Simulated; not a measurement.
# Collinear magnetic orders of YTiO3

Aim: find out whether YTiO3 carries moments, and which collinear order costs least.

Program: an electronic-structure code. Level of theory: PBEsol with U = 3 eV on Ti d; plane-wave spin-polarised DFT, collinear, default PAW files, self-consistent single point. Results are calculated unless marked as measured.

## Step 1: The structure

Symmetry: Pnma, No. 62, orthorhombic system. The conventional cell has a = 5.690 Å, b = 7.613 Å, c = 5.338 Å, α = 90.00°, β = 90.00°, γ = 90.00°. Nearest to Y lie 8 O at 2.24 to 2.69 Å. Ti has 6 O at 2.02 to 2.08 Å nearest. Nearest to O lie 2 Ti at 2.02 Å and 2 Y at 2.24 to 2.31 Å. O has 2 Ti at 2.03 to 2.08 Å and 3 Y at 2.28 to 2.69 Å nearest. Farther neighbours and most contacts between anions are not listed.

As a file:

```xyz
20
Lattice="5.6901 0.0000 0.0000 0.0000 7.6130 0.0000 0.0000 0.0000 5.3381" Properties=species:S:1:pos:R:3 pbc="T T T"
Y     0.4176    1.9033    5.2257
Y     2.4275    5.7098    2.5567
Y     3.2626    1.9033    2.7814
Y     5.2725    5.7098    0.1124
Ti    2.8451    0.0000    0.0000
Ti    0.0000    0.0000    2.6690
Ti    0.0000    3.8065    2.6690
Ti    2.8451    3.8065    0.0000
O     2.6024    1.9033    0.6454
O     0.2426    5.7098    3.3144
O     5.4475    1.9033    2.0237
O     3.0877    5.7098    4.6927
O     1.7606    0.4434    3.6849
O     1.0844    7.1696    1.0159
O     4.6057    3.3631    4.3222
O     3.9295    4.2499    1.6532
O     3.9295    7.1696    1.6532
O     4.6057    0.4434    4.3222
O     1.0844    4.2499    1.0159
O     1.7606    3.3631    3.6849
```

## Step 2: Start 1: ferro ++++

A self-consistent run from these starting moments shows which magnetic state they lead to.

All moments start parallel, the simplest order.

File input.yaml:

```yaml
crystal:
  lattice:
    - [5.6901, 0.0, 0.0]
    - [0.0, 7.613, 0.0]
    - [0.0, 0.0, 5.3381]
  atoms:
    - { symbol: "Y", position: [0.07339, 0.25, 0.97895] }
    - { symbol: "Y", position: [0.42661, 0.75, 0.47895] }
    - { symbol: "Y", position: [0.57339, 0.25, 0.52105] }
    - { symbol: "Y", position: [0.92661, 0.75, 0.02105] }
    - { symbol: Ti, position: [0.5, 0.0, 0.0], spin: 1.0 }
    - { symbol: Ti, position: [0.0, 0.0, 0.5], spin: 1.0 }
    - { symbol: Ti, position: [0.0, 0.5, 0.5], spin: 1.0 }
    - { symbol: Ti, position: [0.5, 0.5, 0.0], spin: 1.0 }
    - { symbol: O, position: [0.45736, 0.25, 0.1209] }
    - { symbol: O, position: [0.04264, 0.75, 0.6209] }
    - { symbol: O, position: [0.95736, 0.25, 0.3791] }
    - { symbol: O, position: [0.54264, 0.75, 0.8791] }
    - { symbol: O, position: [0.30942, 0.05824, 0.69031] }
    - { symbol: O, position: [0.19058, 0.94176, 0.19031] }
    - { symbol: O, position: [0.80942, 0.44176, 0.80969] }
    - { symbol: O, position: [0.69058, 0.55824, 0.30969] }
    - { symbol: O, position: [0.69058, 0.94176, 0.30969] }
    - { symbol: O, position: [0.80942, 0.05824, 0.80969] }
    - { symbol: O, position: [0.19058, 0.55824, 0.19031] }
    - { symbol: O, position: [0.30942, 0.44176, 0.69031] }
magnetization:
  spin_polarized: true
kpoints:
  mp_grid: { grid: [6, 4, 6] }
hamiltonian:
  xc: pbesol
  hubbard:
    sites: [{ species: Ti, l: d, u_eff: 3.0 }]
    projectors: ortho-atomic
scf:
  occupations: { method: fermi_dirac, width: 0.02 }
checkpoint:
  write: ground.run
  compress: false
  write_wavefunctions: false
  write_every: 100000
```

Launch:

```
$ dft run input.yaml --threads 32 --pin off --max-ram 92160MiB --backend cuda --events-out ev --progress --plain --runs-dir out --max-vram 78GiB
```

Numbers of over 12 decimals in the logs are rounded to 6 here.

What it wrote:

```text
Engine: dft, aarch64-unknown-linux-gnu
Pseudopotentials: kind: paw
Pseudopotential: Y, paw, valence charge 11, recommended cutoff 420 eV (normal), Y.paw
Pseudopotential: Ti, paw, valence charge 12, recommended cutoff 420 eV (normal), Ti.paw
Pseudopotential: O, paw, valence charge 6, recommended cutoff 420 eV (normal), O.paw
Functional definition: PBEsol
  exchange = pbesol_x
  correlation = pbesol_c
[...]
Crystal: 20 atoms, lattice volume = 231.240 Å³
Basis set: ecut = 420 eV, 4483 PW (Γ)
Bands: 104, of which v1, the nominal top of the filled ones, is band 82 counted from 1 (81 counted from 0)
Symmetry: 8 space group operations
Space group: Pnma (ITA 62), of the structure as read, at distance tolerance 6.1e-5 Å
Magnetic group: BNS 62.441 (UNI 539), of the structure as read, at distance tolerance 6.1e-5 Å
k-points: 48 of 144
Non-local potential: Y, projectors of the file, l = 0: 3, l = 1: 2, l = 2: 2, l = 3: 1
Non-local potential: Ti, projectors of the file, l = 0: 3, l = 1: 2, l = 2: 3, l = 3: 1
Non-local potential: O, projectors of the file, l = 0: 2, l = 1: 2, l = 2: 1
PAW form: soft (Blöchl's): semilocal exchange-correlation on the pseudo side does not see the compensation charge
PAW frozen core: Y, regenerated for the run's functional, and the local potential with it (the file was generated under x = pbe(κ = 0.804, μ = 0.219515), c = pbe(β = 0.066725))
PAW frozen core: Ti, regenerated for the run's functional, and the local potential with it (the file was generated under x = pbe(κ = 0.804, μ = 0.219515), c = pbe(β = 0.066725))
PAW frozen core: O, regenerated for the run's functional, and the local potential with it (the file was generated under x = pbe(κ = 0.804, μ = 0.219515), c = pbe(β = 0.066725))
PAW one-centre angular grid: Y, 590 points (default); XC on 64 Gauss nodes
PAW one-centre angular grid: Ti, 590 points (default); XC on 64 Gauss nodes
PAW one-centre angular grid: O, 110 points (default); XC on 64 Gauss nodes
Initial density: superposition of atomic densities (chi_scale 0.1, normalization cell, long waves kept (reshape's long-wave potential 0.00 eV rms))
Starting moments: Σ|m| = 4 μB on 4 of 20 sites
Initial wavefunctions: pseudopotential atomic-orbital guess
[...]
Functional: x = pbesol(κ = 0.804, μ = 0.123457), c = pbesol(β = 0.046)
iter 1 solved again at ethr=2.63e-3 eV; its pass at ethr=3.10e-3 eV (dr2=4.32e0 eV) is discarded
SCF iter   1: F=—  HF=-31830.830025 eV  |F-HF|=—  |Δ(HF+E_count)|=         —  Δρ=2.77e-2 (↑2.77e-2 ↓2.72e-2)  dr2=4.32e0  dr2_m=2.61e-1  M=4.000 μB ∫|m|=4.441 μB  β_m=0.30  ethr=2.63e-3  ⟨swp⟩=2.0  Hψ=48545  notcnv=0
preconditioner: auto → Kerker (q_TF=auto, 2.576 Å⁻¹)  [metal: Δε(μ)=0.013 eV  Ē_g=13.647 eV  σ=0.020 eV  W_gap=0.16  n_scr=62 (ndim 8)  ℏωp=27.2 eV  f_vac=0.000  D(μ)=7.25/eV (n_scr^D=52)]
spin=Collinear: Kerker preconditioning applied to the charge; magnetization (m = ρ↑ − ρ↓) channel mixes plain (no charge-response kernel on spin).
SCF iter   2: F=—  HF=-31831.205524 eV  |F-HF|=—  |Δ(HF+E_count)|=   3.75e-1  Δρ=2.29e-2 (↑2.29e-2 ↓1.97e-2)  dr2=2.64e0  dr2_m=2.13e-1  M=4.000 μB ∫|m|=4.416 μB  β_m=0.30  ethr=2.63e-3  ⟨swp⟩=2.0  Hψ=12035  notcnv=0
[...]
SCF iter   9: F=—  HF=-31832.741751 eV  |F-HF|=—  |Δ(HF+E_count)|=   7.33e-2  Δρ=1.00e-3 (↑1.00e-3 ↓6.27e-4)  dr2=4.79e-4  dr2_m=1.32e-3  M=4.000 μB ∫|m|=4.260 μB  β_m=0.30  ethr=1.03e-6  ⟨swp⟩=2.0  Hψ=16819  notcnv=0  defer=1416
Mixer restart at iter 9: flushing history
spin-set hold released at iteration 9 (site moments contracting): the magnetisation degrees of freedom join the quasi-Newton model from the next iteration; the mixer history was flushed
SCF iter  10: F=—  HF=-31832.785667 eV  |F-HF|=—  |Δ(HF+E_count)|=   4.39e-2  Δρ=1.19e-3 (↑1.19e-3 ↓5.03e-4)  dr2=7.81e-4  dr2_m=1.43e-3  M=4.000 μB ∫|m|=4.246 μB  β_m=0.63  ethr=2.92e-7  ⟨swp⟩=2.2  Hψ=17235  notcnv=0  defer=1416
[...]
SCF iter  22: F=-31832.849237 eV  HF=-31832.849237 eV  |F-HF|=4.26e-9  |Δ(HF+E_count)|=   4.75e-8  Δρ=1.13e-6 (↑9.41e-7 ↓1.13e-6)  dr2=9.35e-9  dr2_m=2.46e-10  M=4.000 μB ∫|m|=4.184 μB  β_m=1.00  ethr=1.88e-11  ⟨swp⟩=1.0  Hψ=27072  notcnv=0
Mixer restart at iter 22: flushing history
SCF iter  23: F=-31832.849237 eV  HF=-31832.849237 eV  |F-HF|=4.10e-8  |Δ(HF+E_count)|=   1.08e-8  Δρ=2.44e-6 (↑2.44e-6 ↓2.03e-6)  dr2=4.48e-8  dr2_m=1.90e-10  M=4.000 μB ∫|m|=4.184 μB  ethr=5.70e-12  ⟨swp⟩=1.0  Hψ=27548  notcnv=0
SCF 1 converged in 23 iterations: F = -31832.849237 eV  dr2 = 4.48e-8
  greatest PAW one-centre occupation: 0.999 electrons in one spin orbital (limit 2), on the Ti atom at site 7 (counted from 0), in its partial waves of l = 0
concurrent solve slots: 28 of 32 are kept, ahead of what memory takes: no pass of the eigensolver takes more rounds on 28
[...]
Symmetry: 4 space group operations
k-points: 56 of 144
[...]
Starting moments: Σ|m| = 4 μB on 4 of 20 sites; this step starts from the density that it was given
[...]
iter 1 solved again at ethr=2.74e-11 eV; its pass at ethr=6.10e-7 eV (dr2=4.50e-8 eV) is discarded
SCF iter   1: F=—  HF=-31832.849237 eV  |F-HF|=—  |Δ(HF+E_count)|=         —  Δρ=2.44e-6 (↑2.44e-6 ↓2.04e-6)  dr2=4.50e-8  dr2_m=1.91e-10  M=4.000 μB ∫|m|=4.184 μB  ethr=2.74e-11  ⟨swp⟩=1.0  Hψ=53005  notcnv=0
preconditioner: auto → Resta (q_TF=auto, 2.576 Å⁻¹)  ε∞=4.8  [insulator: Δε(μ)=1.509 eV  Ē_g=13.921 eV  σ=0.020 eV  W_gap=1.00  n_scr=62 (ndim 8)  ℏωp=27.2 eV  f_vac=0.000  D(μ)=0.00/eV (n_scr^D=0)  ε∞_Penn≈4.8]
spin=Collinear: Resta preconditioning applied to the charge; magnetization (m = ρ↑ − ρ↓) channel mixes plain (no charge-response kernel on spin).
SCF iter   2: F=—  HF=-31832.849248 eV  |F-HF|=—  |Δ(HF+E_count)|=   1.03e-5  Δρ=7.93e-5 (↑7.93e-5 ↓6.26e-5)  dr2=5.21e-5  dr2_m=2.61e-7  M=4.000 μB ∫|m|=4.184 μB  ethr=6.10e-7  ⟨swp⟩=1.0  Hψ=31131  notcnv=0
[...]
SCF iter   4: F=-31832.849237 eV  HF=-31832.849237 eV  |F-HF|=1.35e-10  |Δ(HF+E_count)|=   2.39e-7  Δρ=1.64e-7 (↑1.64e-7 ↓1.33e-7)  dr2=1.83e-10  dr2_m=8.61e-12  M=4.000 μB ∫|m|=4.184 μB  ethr=6.10e-11  ⟨swp⟩=1.0  Hψ=23744  notcnv=0
an SCF along what the orbitals of the run's state read of its open shells (or to have them read: on a GPU, or by another smearing), with 4 of the crystal's symmetry operations given up (56 k-points in place of 48), reached no lower state that the run goes on to. This is no proof of a minimum
[...]
iter 1 solved again at ethr=2.74e-11 eV; its pass at ethr=6.10e-7 eV (dr2=4.50e-8 eV) is discarded
SCF iter   1: F=—  HF=-31832.849237 eV  |F-HF|=—  |Δ(HF+E_count)|=         —  Δρ=2.44e-6 (↑2.44e-6 ↓2.04e-6)  dr2=4.50e-8  dr2_m=1.91e-10  M=4.000 μB ∫|m|=4.184 μB  ethr=2.74e-11  ⟨swp⟩=1.0  Hψ=56843  notcnv=0
[...]
SCF iter   2: F=—  HF=-31832.849239 eV  |F-HF|=—  |Δ(HF+E_count)|=   1.24e-6  Δρ=7.11e-5 (↑7.11e-5 ↓5.82e-5)  dr2=4.66e-5  dr2_m=3.97e-7  M=4.000 μB ∫|m|=4.184 μB  ethr=6.10e-7  ⟨swp⟩=1.0  Hψ=33364  notcnv=0
SCF iter   3: F=—  HF=-31832.849236 eV  |F-HF|=—  |Δ(HF+E_count)|=   2.79e-6  Δρ=1.04e-5 (↑1.04e-5 ↓1.01e-5)  dr2=1.27e-6  dr2_m=5.62e-8  M=4.000 μB ∫|m|=4.184 μB  ethr=3.23e-8  ⟨swp⟩=1.0  Hψ=25494  notcnv=0
SCF iter   4: F=-31832.849237 eV  HF=-31832.849237 eV  |F-HF|=2.43e-9  |Δ(HF+E_count)|=   1.54e-6  Δρ=5.14e-7 (↑5.14e-7 ↓4.40e-7)  dr2=2.99e-9  dr2_m=7.28e-11  M=4.000 μB ∫|m|=4.184 μB  ethr=6.10e-11  ⟨swp⟩=1.0  Hψ=25440  notcnv=0
an SCF along what the orbitals of the run's state read of its open shells (or to have them read: on a GPU, or by another smearing), with 4 of the crystal's symmetry operations given up (60 k-points in place of 48), reached no lower state that the run goes on to. This is no proof of a minimum
SCF converged after 23 iterations
an eigenvalue changed by more than its tolerance at an iteration that met the thresholds in force, so the SCF went on 2 times, its first undamped step at iteration 22: the last check found none over its tolerance
Magnetization: 4.0000 μB (84.0000 up, 80.0000 down)
Absolute magnetization: 4.1737 μB (∫|ρ↑−ρ↓|, with the PAW one-centre terms)
Spin contamination: 0.0155 ħ² per cell (⟨S²⟩ above its minimum at these occupations)
Per-site moments (μB) at R_I (Å): [(0.00989026, 0.922246), (0.00989026, 0.922246), (0.00989026, 0.922246), (0.00989026, 0.922246), (0.667957, 0.835018), (0.667957, 0.835018), (0.667957, 0.835018), (0.667957, 0.835018), (0.00255338, 0.835018), (0.00255338, 0.835018), (0.00255338, 0.835018), (0.00255338, 0.835018), (0.00353914, 0.835807), (0.00353914, 0.835807), (0.00353914, 0.835807), (0.00353914, [...]
Free energy (F): -31832.849237 eV
Harris-Foulkes:  -31832.849237 eV  (|F-HF|=4.10e-8)
Internal energy: -31832.849237 eV  (E = F + TS)
E sigma→0 (E₀):  -31832.849237 eV
Fermi energy:    13.564131 eV
--- Per-component energies (eV) ---
  E_band       = -824.207030
  E_kinetic    = 4422.183701
  E_local      = -8751.305887  (includes V_loc(G=0)·N_el)
  E_nonlocal   = 814.561851
  E_hartree    = 3216.162824
  E_xc         = -1962.803227
  E_vxc        = -2420.615625  (∫ρ·V_xc dr)
  E_hubbard    = 7.476926  (on-site DFT+U / exact-exchange correction)
  E_vhub       = 0.655147  (the Hubbard potential's part of the band-sum identity)
  E_paw        = -17008.847484  (= ΣΔE_a)
  E_vpaw       = -1322.041299  (= ΣTr[D̂ρ^β])
  E_aug_tail   = 0.030018  (compensation charges beyond the density's cutoff)
  E_ewald      = -12571.884042
  E_core_change = 1.576083  (= ΣΔE_core)
  E_smearing   = -0.000000  (= −TS)
  E_closure    = 0.000000  (closes the sum)
  Σ components = -31832.849237   (vs F -31832.849237, Δ=0.00e0)
Occupation matrices written to <dir>
```

Wall time 24 s (1 × NVIDIA GB200 with 32 threads of Arm Neoverse V2, shared host); peak memory 4.7 GiB.

In the SCF lines HF is the Harris–Foulkes energy and dr2 the Hartree energy of the density residual, in eV; the loop may stop once dr2 is under the threshold and the program's other checks hold. Hψ counts applications of the Hamiltonian.

Site moment by atom:

```
atom  site moment (μB)
  Y1             0.010
  Y2             0.010
  Y3             0.010
  Y4             0.010
 Ti5             0.668
 Ti6             0.668
 Ti7             0.668
 Ti8             0.668
  O9             0.003
 O10             0.003
 O11             0.003
 O12             0.003
 O13             0.004
 O14             0.004
 O15             0.004
 O16             0.004
 O17             0.004
 O18             0.004
 O19             0.004
 O20             0.004
```

The run ends ferromagnetic, with moments up to 0.668 μB.

## Step 3: Run 2 (antiferro ++−−)

Opposed moments come next; the k mesh has the same density, so that energies compare.

The shells start from the occupation matrices of the lowest run so far, in the hope that the orders share one orbital state.

Changes to input.yaml since step 2:

```diff
@@ -12,4 +12,4 @@
     - { symbol: Ti, position: [0.0, 0.0, 0.5], spin: 1.0 }
-    - { symbol: Ti, position: [0.0, 0.5, 0.5], spin: 1.0 }
-    - { symbol: Ti, position: [0.5, 0.5, 0.0], spin: 1.0 }
+    - { symbol: Ti, position: [0.0, 0.5, 0.5], spin: -1.0 }
+    - { symbol: Ti, position: [0.5, 0.5, 0.0], spin: -1.0 }
     - { symbol: O, position: [0.45736, 0.25, 0.1209] }
@@ -33,3 +33,64 @@
   hubbard:
-    sites: [{ species: Ti, l: d, u_eff: 3.0 }]
+    occupation_matrices:
+      a4_more:
+        matrix:
+          - [0.2355, -0.0138, 0.1403, -0.1115, 0.1459]
+          - [-0.0138, 0.2204, 0.044, -0.0444, 0.0767]
+          - [0.1403, 0.044, 0.359, -0.1847, 0.2228]
+          - [-0.1115, -0.0444, -0.1847, 0.4641, -0.2507]
+          - [0.1459, 0.0767, 0.2228, -0.2507, 0.3815]
+      a4_less:
+        matrix:
+          - [0.1327, -0.0449, 0.0212, 0.0292, 0.0001]
+          - [-0.0449, 0.1848, -0.0114, 0.0104, 0.0263]
+          - [0.0212, -0.0114, 0.1289, 0.0515, 0.0005]
+          - [0.0292, 0.0104, 0.0515, 0.1702, 0.0203]
+          - [0.0001, 0.0263, 0.0005, 0.0203, 0.106]
+      a5_more:
+        matrix:
+          - [0.2355, 0.0138, -0.1403, -0.1115, 0.1459]
+          - [0.0138, 0.2204, 0.044, 0.0444, -0.0767]
+          - [-0.1403, 0.044, 0.359, 0.1847, -0.2228]
+          - [-0.1115, 0.0444, 0.1847, 0.4641, -0.2507]
+          - [0.1459, -0.0767, -0.2228, -0.2507, 0.3815]
+      a5_less:
+        matrix:
+          - [0.1327, 0.0449, -0.0212, 0.0292, 0.0001]
+          - [0.0449, 0.1848, -0.0114, -0.0104, -0.0263]
+          - [-0.0212, -0.0114, 0.1289, -0.0515, -0.0005]
+          - [0.0292, -0.0104, -0.0515, 0.1702, 0.0203]
+          - [0.0001, -0.0263, -0.0005, 0.0203, 0.106]
+      a6_more:
+        matrix:
+          - [0.2355, 0.0138, 0.1403, -0.1115, -0.1459]
+          - [0.0138, 0.2204, -0.044, 0.0444, 0.0767]
+          - [0.1403, -0.044, 0.359, -0.1847, -0.2228]
+          - [-0.1115, 0.0444, -0.1847, 0.4641, 0.2507]
+          - [-0.1459, 0.0767, -0.2228, 0.2507, 0.3815]
+      a6_less:
+        matrix:
+          - [0.1327, 0.0449, 0.0212, 0.0292, -0.0001]
+          - [0.0449, 0.1848, 0.0114, -0.0104, 0.0263]
+          - [0.0212, 0.0114, 0.1289, 0.0515, -0.0005]
+          - [0.0292, -0.0104, 0.0515, 0.1702, -0.0203]
+          - [-0.0001, 0.0263, -0.0005, -0.0203, 0.106]
+      a7_more:
+        matrix:
+          - [0.2355, -0.0138, -0.1403, -0.1115, -0.1459]
+          - [-0.0138, 0.2204, -0.044, -0.0444, -0.0767]
+          - [-0.1403, -0.044, 0.359, 0.1847, 0.2228]
+          - [-0.1115, -0.0444, 0.1847, 0.4641, 0.2507]
+          - [-0.1459, -0.0767, 0.2228, 0.2507, 0.3815]
+      a7_less:
+        matrix:
+          - [0.1327, -0.0449, -0.0212, 0.0292, -0.0001]
+          - [-0.0449, 0.1848, 0.0114, 0.0104, -0.0263]
+          - [-0.0212, 0.0114, 0.1289, -0.0515, 0.0005]
+          - [0.0292, 0.0104, -0.0515, 0.1702, -0.0203]
+          - [-0.0001, -0.0263, 0.0005, -0.0203, 0.106]
+    sites:
+      - { site: 4, l: d, u_eff: 3.0, starting_ns: [{ spin: up, occupation_matrix: a4_more }, { spin: down, occupation_matrix: a4_less }] }
+      - { site: 5, l: d, u_eff: 3.0, starting_ns: [{ spin: up, occupation_matrix: a5_more }, { spin: down, occupation_matrix: a5_less }] }
+      - { site: 6, l: d, u_eff: 3.0, starting_ns: [{ spin: up, occupation_matrix: a6_less }, { spin: down, occupation_matrix: a6_more }] }
+      - { site: 7, l: d, u_eff: 3.0, starting_ns: [{ spin: up, occupation_matrix: a7_less }, { spin: down, occupation_matrix: a7_more }] }
     projectors: ortho-atomic
@@ -37,2 +98,3 @@
   occupations: { method: fermi_dirac, width: 0.02 }
+  lower_state_search: "off"
 checkpoint:
```

What it wrote:

```text
[...]
device memory: the entry about to start is reckoned to put 18.0 GiB on a device that reports 132.0 GiB free (of which the cap on the GPU budget leaves the run 78.0 GiB)
GPU FFT provider: cuFFT
GPU libraries: cuBLAS 13.8.1, cuFFT 12.4.0, cuSOLVER 12.3.2
GPU matrix products: emulated (plane waves: as basis.precision tells), large ones in fixed point in workspaces of 1.00 GiB
Crystal: 20 atoms, lattice volume = 231.240 Å³
Basis set: ecut = 420 eV, 4483 PW (Γ)
Bands: 104, of which v1, the nominal top of the filled ones, is band 82 counted from 1 (81 counted from 0)
Symmetry: 4 space group operations
[...]
k-points: 56 of 144
[...]
Starting moments: Σ|m| = 4 μB on 4 of 20 sites
Starting magnetic order: altermagnet, d-wave, planar spin-momentum locking; spin-degenerate planes through Γ normal to [0 1 0], [1 0 0] of the run's lattice
[...]
GPU buffer pool allocated for 77760 grid points (all kernels)
GPU transforms: local potential and band sums: pruned to the plane-wave sphere, on 40×54×36
[...]
SCF iter   1: F=—  HF=-31832.794370 eV  |F-HF|=—  |Δ(HF+E_count)|=         —  Δρ=3.52e-2 (↑3.52e-2 ↓3.52e-2)  dr2=5.18e0  dr2_m=7.72e-1  M=0.000 μB ∫|m|=4.031 μB  β_m=0.30  ethr=3.10e-3  ⟨swp⟩=5.0  Hψ=42471  notcnv=0  defer=740
[...]
SCF iter  16: F=-31832.835061 eV  HF=-31832.835061 eV  |F-HF|=8.46e-9  |Δ(HF+E_count)|=   1.80e-7  Δρ=2.30e-6 (↑2.30e-6 ↓2.30e-6)  dr2=1.86e-8  dr2_m=4.49e-9  M=0.000 μB ∫|m|=4.050 μB  ethr=6.10e-11  ⟨swp⟩=1.0  Hψ=31072  notcnv=0
SCF 1 converged in 16 iterations: F = -31832.835061 eV  dr2 = 1.86e-8
[...]
SCF converged after 16 iterations
Magnetization: 0.0000 μB (82.0000 up, 82.0000 down)
Absolute magnetization: 4.0304 μB (∫|ρ↑−ρ↓|, with the PAW one-centre terms)
[...]
Per-site moments (μB) at R_I (Å): [(-2.3322843352973223e-9, 0.922246), (-2.3322842571226267e-9, 0.922246), (-2.332284133906226e-9, 0.922246), (-2.3322841916400613e-9, 0.922246), (0.659506, 0.835018), (0.659506, 0.835018), (-0.659506, 0.835018), (-0.659506, 0.835018), (6.601943945786414e-9, 0.835018), (6.601943858735965e-9, 0.835018), (6.60194397793056e-9, 0.835018), (6.601943962776559e-9, 0.835018), (0.00315783, 0.835807), (0.00315783, 0.835807), (-0.00315783, 0.835807), (-0.00315783, 0.835807), (0.00315783, 0.835807), (0.00315783, 0.835807), (-0.00315783, 0.835807), (-0.00315783, 0.835807)]
Free energy (F): -31832.835061 eV
[...]
Internal energy: -31832.835061 eV  (E = F + TS)
E sigma→0 (E₀):  -31832.835061 eV
Fermi energy:    13.559496 eV
[...]
--- Specified on-site occupations, and those of the state reported ---
  electrons in the specified blocks: 9.5324 specified, 9.5300 found
  site 7 (l=d) ↓: largest change of an orbital's occupation 0.0153; electrons 1.6605 specified, 1.6532 found; spectral distance 0.0050
[...]
site 5 (l=d) ↑: largest change of an orbital's occupation 0.0153; electrons 1.6605 specified, 1.6532 found; spectral distance 0.0050
[...]
Occupation matrices written to <dir>
```

Run time: 4.2 s. Hardware: 1 × NVIDIA GB200 with 32 threads; peak memory 1.4 GiB.

Site moment by atom:

```
atom  site moment (μB)
  Y1             0.000
  Y2             0.000
  Y3             0.000
  Y4             0.000
 Ti5             0.660
 Ti6             0.660
 Ti7            -0.660
 Ti8            -0.660
  O9             0.000
 O10             0.000
 O11             0.000
 O12             0.000
 O13             0.003
 O14             0.003
 O15            -0.003
 O16            -0.003
 O17             0.003
 O18             0.003
 O19            -0.003
 O20            -0.003
```

The run ends antiferromagnetic, with moments up to 0.660 μB, 0.709 meV an atom above the first run in free energy.

(Part 1 of 3 ends here.)

[Logs and program files are shortened in this print: banners, set-up blocks, solver, clock and traceback lines can be left out without a mark of their own.]

[Logs are printed without paths, hosts, clocks, repeated set-up lines and the standing remarks that a program may print on its own settings, such as how far it seeks lower states.]

[Hosts, paths, dates, database ids (printed as entryN), source tags and the programs' standing remarks are cut or masked in the printed files.]

[Where a cell is said to come from a database of computed structures, the database is the Materials Project.]
